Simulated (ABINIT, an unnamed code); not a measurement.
# ZnCl2 (P4_2/nmc): one GW calculation in two programs, part 2 of 2

Wanted: a cross-check of GW on ZnCl2 (P4_2/nmc) between programs and kinds of potentials.

ABINIT 10.8.3 and the unnamed code; LDA and many-body steps on it, plane waves. Known limits of the many-body steps: not at the basis limit; d shell near the gap, gap tends to lie low; coarse k mesh.

So far. Step 3 (Screening, 4×4×1 mesh, 211 bands, screening to 141.5 eV): Local fields lower ε∞ by 14 %. On a Γ-centred mesh this coarse the value itself is usually too large, while a short band sum pulls it down. Step 4 (ABINIT, norm-conserving, Godby-Needs plasmon pole): The gap on the mesh goes from 3.51 eV to 6.20 eV, a correction of +2.69 eV.

The database entry behind the starting cell has ideal inner coordinates that were not refined, so it need not match the best structure at ambient conditions.

## (5) the unnamed code, norm-conserving, Godby-Needs plasmon pole

This step: unnamed code; G0W0 on LDA, plane waves, norm-conserving pseudopotentials.

G0W0 replaces the xc potential by the self-energy, built once from these orbitals. Only a window of levels is corrected, while the sums run over the empty bands that the input names.

input.yaml reads:

```yaml
crystal:
  lattice:
    - [3.7, 0.0, 0.0]
    - [0.0, 3.7, 0.0]
    - [0.0, 0.0, 10.67]
  atoms:
    - { symbol: Zn, position: [0.0, 0.0, 0.0] }
    - { symbol: Zn, position: [0.5, 0.5, 0.5] }
    - { symbol: Cl, position: [0.0, 0.5, 0.125] }
    - { symbol: Cl, position: [0.0, 0.5, 0.625] }
    - { symbol: Cl, position: [0.5, 0.0, 0.375] }
    - { symbol: Cl, position: [0.5, 0.0, 0.875] }
kpoints:
  mp_grid: { grid: [4, 4, 1] }
hamiltonian:
  xc: lda
  pseudopotentials: { kind: nc, accuracy: standard }
scf:
  occupations: { method: fixed }
gw:
  n_empty_bands: 177
  ecut_chi: 141.5
  qp_bands: [v2, c2]
  qp_kpoints: [[0.0, 0.0, 0.0]]
  screening: { model: godby_needs }
  pair_densities: pseudo
  plasmon_pole_fit_frequency: 25.3354
basis:
  ecutwfc: 816.34
```

Command:

```sh
> dft run input.yaml --threads 4 --pin off --max-ram 14745MiB --backend cpu --events-out ev --progress --plain --runs-dir out
```

Numbers of over 12 decimals in the logs are rounded to 6 here.

Output:

```text
Warning: basis.ecutwfc = 816.34 eV is below the records' recommended 1142.878222 eV, and the density's cutoff is lower with it unless basis.ecutrho_ratio is high enough to keep the records' density cutoff: compare with a run at a higher cutoff
Engine: dft, x86_64-unknown-linux-gnu
Pseudopotentials: kind: nc
Pseudopotential: Zn, nc, valence charge 20, recommended cutoff 1142.878222 eV (normal), Zn.nc.paw (PseudoDojo's, or run here from an input of PseudoDojo's; its table is named by hamiltonian.pseudopotentials.accuracy)
Pseudopotential: Cl, nc, valence charge 7, recommended cutoff 761.918815 eV (normal), Cl.nc.paw (PseudoDojo's, or run here from an input of PseudoDojo's; its table is named by hamiltonian.pseudopotentials.accuracy)
Functional definition: SPW92
  exchange = slater_x
  correlation = pw_c
Crystal: 6 atoms, lattice volume = 146.072 Å³
Basis set: ecut = 816.34 eV, 7785 PW (Γ)
Bands: 41, of which v1, the nominal top of the filled ones, is band 34 counted from 1 (33 counted from 0)
Symmetry: 16 space group operations
Space group: P42/nmc (ITA 137), of the structure as read, at distance tolerance 5.3e-5 Å
k-points: 6 of 16
Non-local potential: Zn, projectors of the file, l = 0: 2, l = 1: 2, l = 2: 2
Non-local potential: Cl, projectors of the file, l = 0: 2, l = 1: 2, l = 2: 2
Initial density: superposition of atomic densities (chi_scale 0.1, normalization cell, long waves kept (reshape's long-wave potential 0.18 eV rms))
Initial wavefunctions: pseudopotential atomic-orbital guess
Functional: x = slater, c = lda
SCF iter   1: F=—  HF=-13165.543793 eV  |F-HF|=—  |Δ(HF+E_count)|=         —  Δρ=1.06e-1  dr2=1.62e1  ethr=3.10e-3  ⟨swp⟩=5.0  Hψ=1002  notcnv=0  defer=22
preconditioner: auto → Resta (q_TF=auto, 2.402 Å⁻¹)  ε∞=3.7  [insulator: Δε(μ)=2.598 eV  Ē_g=13.549 eV  n_scr=32 (ndim 8)  ℏωp=22.2 eV  f_vac=0.101  ε∞_Penn≈3.7]
SCF iter   2: F=—  HF=-13160.220027 eV  |F-HF|=—  |Δ(HF+E_count)|=    5.32e0  Δρ=2.63e-2  dr2=9.72e-1  ethr=3.10e-3  ⟨swp⟩=3.8  Hψ=607  notcnv=0  defer=24
SCF iter   3: F=—  HF=-13159.873477 eV  |F-HF|=—  |Δ(HF+E_count)|=   3.47e-1  Δρ=9.73e-3  dr2=8.54e-2  ethr=1.43e-3  ⟨swp⟩=3.0  Hψ=430  notcnv=0  defer=28
SCF iter   4: F=—  HF=-13159.836801 eV  |F-HF|=—  |Δ(HF+E_count)|=   3.67e-2  Δρ=1.12e-3  dr2=3.00e-3  ethr=1.26e-4  ⟨swp⟩=3.7  Hψ=516  notcnv=0  defer=30
SCF iter   5: F=—  HF=-13159.836670 eV  |F-HF|=—  |Δ(HF+E_count)|=   1.30e-4  Δρ=4.00e-4  dr2=2.17e-4  ethr=4.41e-6  ⟨swp⟩=2.8  Hψ=317  notcnv=0  defer=30
SCF iter   6: F=—  HF=-13159.836786 eV  |F-HF|=—  |Δ(HF+E_count)|=   1.16e-4  Δρ=8.52e-5  dr2=1.03e-5  ethr=3.19e-7  ⟨swp⟩=2.8  Hψ=406  notcnv=0  defer=30
SCF iter   7: F=—  HF=-13159.836789 eV  |F-HF|=—  |Δ(HF+E_count)|=   2.51e-6  Δρ=3.42e-5  dr2=1.22e-6  ethr=1.51e-8  ⟨swp⟩=3.2  Hψ=549  notcnv=0  defer=28
SCF iter   8: F=-13159.836789 eV  HF=-13159.836789 eV  |F-HF|=1.06e-8  |Δ(HF+E_count)|=   2.60e-7  Δρ=4.88e-6  dr2=4.89e-8  ethr=1.47e-10  ⟨swp⟩=14.0  Hψ=1364  notcnv=0
SCF 1 converged in 8 iterations: F = -13159.836789 eV  dr2 = 4.89e-8
NSCF: frozen V_eff on 6 k-points
G₀W₀ screening: q 1/6
[... further progress lines ...]
NSCF: frozen V_eff on 1 k-points
NSCF: frozen V_eff on 1 k-points
[...]
SCF converged after 8 iterations
Free energy (F): -13159.836789 eV
Harris-Foulkes:  -13159.836789 eV  (|F-HF|=1.06e-8)
Internal energy: -13159.836789 eV  (E = F + TS)
E sigma→0 (E₀):  -13159.836789 eV
Fermi energy:    2.419691 eV
--- Per-component energies (eV) ---
  E_band       = -1518.398642
  E_kinetic    = 5621.950225
  E_local      = -15335.893251  (includes V_loc(G=0)·N_el)
  E_nonlocal   = -2372.489509
  E_hartree    = 6180.789143
  E_xc         = -1689.004890
  E_vxc        = -1793.532959  (∫ρ·V_xc dr)
  E_ewald      = -5565.188507
  E_smearing   = -0.000000  (= −TS)
  E_closure    = 0.000000  (closes the sum)
  Σ components = -13159.836789   (vs F -13159.836789, Δ=0.00e0)
--- Band table (eV; the first three rows and the last of 6) ---
  k-point 0: bands = [... 30 lower, 2.1018, 2.2885, 2.4197, 2.4197, 5.9282, 7.2373, 7.8985, 8.3413, ... 3 higher]
  k-point 1: bands = [... 30 lower, 1.8753, 1.9031, 2.1467, 2.3719, 7.0316, 7.4524, 9.3205, 9.4525, ... 3 higher]
  k-point 2: bands = [... 30 lower, 1.8509, 1.8509, 2.2345, 2.2345, 7.4086, 7.4086, 10.3844, 10.3844, ... 3 higher]
  k-point 5: bands = [... 30 lower, 0.8660, 0.8660, 1.3358, 1.3358, 8.4189, 8.4189, 8.5078, 8.5078, ... 3 higher]
--- G₀W₀: ω_p = 25.3354 eV, 16 q-points, 177 empty bands' worth ---
  eigenvalues of the whole cell's RPA ε∞ on this k-mesh (on a slab, of 1 + 4πα/V) = 2.9098, 3.3477, 3.3477; static W/v taken at q = 0 is 0.317637
  GN-PPA: 1627488/5015049 pairs with Re ω̃² < 0 across q-mesh
  bands read: the sum over 211 bands ends inside a degenerate multiplet in 3 slots, whose members it reads at an even weight; the widest, k=2: bands 211 to 212 (counted from 1) at 1/2 each
    ik  band        ε_KS         Σx   Σc(E_QP)       V_xc       Z   E_QP_lin       E_QP  E_QP is
     0    33      2.4197   -20.9370     3.2124   -16.1916  0.7950     0.8692     0.8868  root
     0    34      2.4197   -20.9370     3.2124   -16.1916  0.7950     0.8692     0.8868  root
     0    35      5.9282    -6.9432    -3.5173   -11.6697  0.8343     7.1448     7.1373  root
     0    36      7.2373    -8.6208    -3.6368   -13.6167  0.8221     8.6060     8.5963  root
```

Wall time 34 s (4 threads of Intel Xeon Platinum 8259CL at 2.50GHz (Skylake/Cascade Lake), shared host); peak memory 1.3 GiB; 2 min of CPU time.

Numbers from this step:

```
G0W0 gap on the points computed : 6.250 eV
starting gap on the mesh        : 3.508 eV
Z at the valence top            : 0.7950
Z at the conduction bottom      : 0.8343
k of the valence top            : 0, 0, 0
k of the conduction bottom      : 0, 0, 0
gap by the linearised equation  : 6.276 eV
```

Against G0W0 in ABINIT (4×4×1 mesh, 211 bands, screening to 141.5 eV, Godby-Needs plasmon pole), the gap moves by +0.046 eV.

## (6) the unnamed code, PAW, contour deformation

This step: G0W0 on LDA, plane waves, PAW.

Edit input.yaml of step 5 so:

```diff
@@ -16,3 +16,2 @@
   xc: lda
-  pseudopotentials: { kind: nc, accuracy: standard }
 scf:
@@ -24,6 +23,2 @@
   qp_kpoints: [[0.0, 0.0, 0.0]]
-  screening: { model: godby_needs }
-  pair_densities: pseudo
-  plasmon_pole_fit_frequency: 25.3354
-basis:
-  ecutwfc: 816.34
+  screening: { model: contour_deformation }
```

Output:

```text
[...]
Crystal: 6 atoms, lattice volume = 146.072 Å³
Basis set: ecut = 420 eV, 2859 PW (Γ)
Bands: 32, of which v1, the nominal top of the filled ones, is band 26 counted from 1 (25 counted from 0)
Symmetry: 16 space group operations
[...]
k-points: 6 of 16
[...]
SCF iter   1: F=—  HF=-10675.300774 eV  |F-HF|=—  |Δ(HF+E_count)|=         —  Δρ=7.03e-3  dr2=6.75e-2  ethr=1.77e-3  ⟨swp⟩=4.8  Hψ=719  notcnv=0  defer=20
[...]
SCF iter   7: F=-10675.279411 eV  HF=-10675.279411 eV  |F-HF|=2.72e-8  |Δ(HF+E_count)|=   5.47e-7  Δρ=3.69e-6  dr2=2.25e-8  ethr=1.92e-10  ⟨swp⟩=8.7  Hψ=702  notcnv=0
SCF 1 converged in 7 iterations: F = -10675.279411 eV  dr2 = 2.25e-8
[...]
NSCF: frozen V_eff on 6 k-points
G₀W₀ screening: q 1/6
[... further progress lines ...]
[...]
SCF converged after 7 iterations
Free energy (F): -10675.279411 eV
[...]
Internal energy: -10675.279411 eV  (E = F + TS)
E sigma→0 (E₀):  -10675.279411 eV
Fermi energy:    1.594862 eV
[...]
--- Band table (eV; the first three rows and the last of 6) ---
  k-point 0: bands = [... 22 lower, 1.2779, 1.4712, 1.5949, 1.5949, 5.1033, 6.4154, 7.0660, 7.5092, ... 2 higher]
  k-point 1: bands = [... 22 lower, 1.0503, 1.0818, 1.3207, 1.5448, 6.2089, 6.6311, 8.4892, 8.6205, ... 2 higher]
  k-point 2: bands = [... 22 lower, 1.0283, 1.0283, 1.4046, 1.4046, 6.5891, 6.5891, 9.5510, 9.5510, ... 2 higher]
  k-point 5: bands = [... 22 lower, 0.0421, 0.0421, 0.5035, 0.5035, 7.5854, 7.5854, 7.6947, 7.6947, ... 2 higher]
--- G₀W₀: contour deformation, 5 samples at zero and on the imaginary axis and 1 off it, 16 q-points, 177 empty bands' worth ---
[...]
0    25      1.5949   -24.0616     3.3230   -19.5925  0.7752     0.4306     0.4488  root
     0    26      1.5949   -24.0616     3.3230   -19.5925  0.7752     0.4306     0.4488  root
     0    27      5.1033    -8.4946    -3.5420   -13.4158  0.8234     6.5014     6.4826  root
     0    28      6.4154   -10.4990    -3.6893   -15.7923  0.8088     8.0491     8.0195  root
```

Run time: 31 s. Hardware: 4 threads; peak memory 0.78 GiB; 1.8 min of CPU time.

This step gave:

```
G0W0 gap on the points computed : 6.034 eV
starting gap on the mesh        : 3.508 eV
Z at the valence top            : 0.7752
Z at the conduction bottom      : 0.8234
k of the valence top            : 0, 0, 0
k of the conduction bottom      : 0, 0, 0
gap by the linearised equation  : 6.071 eV
```

Against G0W0 in ABINIT (4×4×1 mesh, 211 bands, screening to 141.5 eV, Godby-Needs plasmon pole), the gap moves by −0.170 eV.

## (7) Side by side

Times are wall times on the hardware named with each run. The host was busy with other work, so they are no guide to cost.

```tsv
run	mesh	bands	screening cutoff (eV)	DFT gap (eV)	gap on the mesh (eV)	direct (eV)	ε∞ used	time
ABINIT, norm-conserving, Godby-Needs plasmon pole	4×4×1	211	141.5	3.511	6.204	6.204	3.29	-
unnamed code, norm-conserving, Godby-Needs plasmon pole	4×4×1	211	141.5	3.508	6.250	-	3.20	34 s
unnamed code, PAW, contour deformation	4×4×1	203	141.5	3.508	6.034	-	3.20	31 s
```

## (8) Summary of results

```yaml
abinit_norm_conserving_godby_needs_plasmon_pole: 6.204 eV
dft_norm_conserving_godby_needs_plasmon_pole: 6.250 eV
dft_paw_contour_deformation: 6.034 eV
known_limits: not at the basis limit; d shell near the gap, gap tends to lie low; coarse k mesh
```

In words: unnamed code, norm-conserving, Godby-Needs plasmon pole lies +0.046 eV from ABINIT, norm-conserving, Godby-Needs plasmon pole; the starts differ by −0.003 eV and the shifts by +0.049 eV. The unnamed code solves the quasiparticle equation for its root while ABINIT linearises it; linearised, the unnamed code gives 6.276 eV, +0.072 eV from ABINIT. The unnamed code, PAW, contour deformation lies −0.170 eV from ABINIT, norm-conserving, Godby-Needs plasmon pole; the starts differ by −0.003 eV and the shifts by −0.168 eV. The unnamed code solves the quasiparticle equation for its root while ABINIT linearises it; linearised, the unnamed code gives 6.071 eV, −0.133 eV from ABINIT. Rows with PAW differ in potentials and in the treatment of core-valence exchange; only pairs with norm-conserving files and the same frequency model test the programs themselves. The unnamed code builds its density on the GW mesh itself and its time holds the whole chain; ABINIT read a density from a denser mesh. Bands and cutoff are finite, so the gap is not at the basis limit. The miss can reach some tenths of an eV and take either sign; the mesh is an error of its own. In the G0W0 runs levels were corrected at 1 k point alone, so a gap called «on the mesh» is the least over those, and an edge elsewhere would be missed. The 4×4×1 mesh is coarse for this cell (its supercell is 11 Å along the shortest edge). The RPA ε∞ on it, from the LDA start, is 2.91 and 3.35; such meshes misread the long-range screening, most where the gap is narrow. A d shell, filled or nearly so, lies near the gap. One-shot GW converges very slowly in bands there, not always from below, and on a semilocal start the gap tends to come out low; starts rich in exact exchange can overshoot instead.

[Paths, hosts, dates, memory and timing lines, banners, echoed tables and standing remarks are left out of the program output.]

[Logs are printed without paths, hosts, clocks, repeated set-up lines and the standing remarks that a program may print on its own settings, such as how far it seeks lower states.]

[Runs of the session that timed out or met a known fault of the program may be left out.]

[Hosts, paths, dates, database ids (printed as entryN), source tags and the programs' standing remarks are cut or masked in the printed files.]

[G0W0 gaps are taken among the corrected bands and points alone; a level outside them can change the order at an edge.]

[Where the unnamed code stands beside ABINIT at settings called matched, ABINIT's density can come from a denser mesh and the files from another edition; pairs whose starting gaps differed by over 0.03 eV were left out, so agreement reads better than it is.]
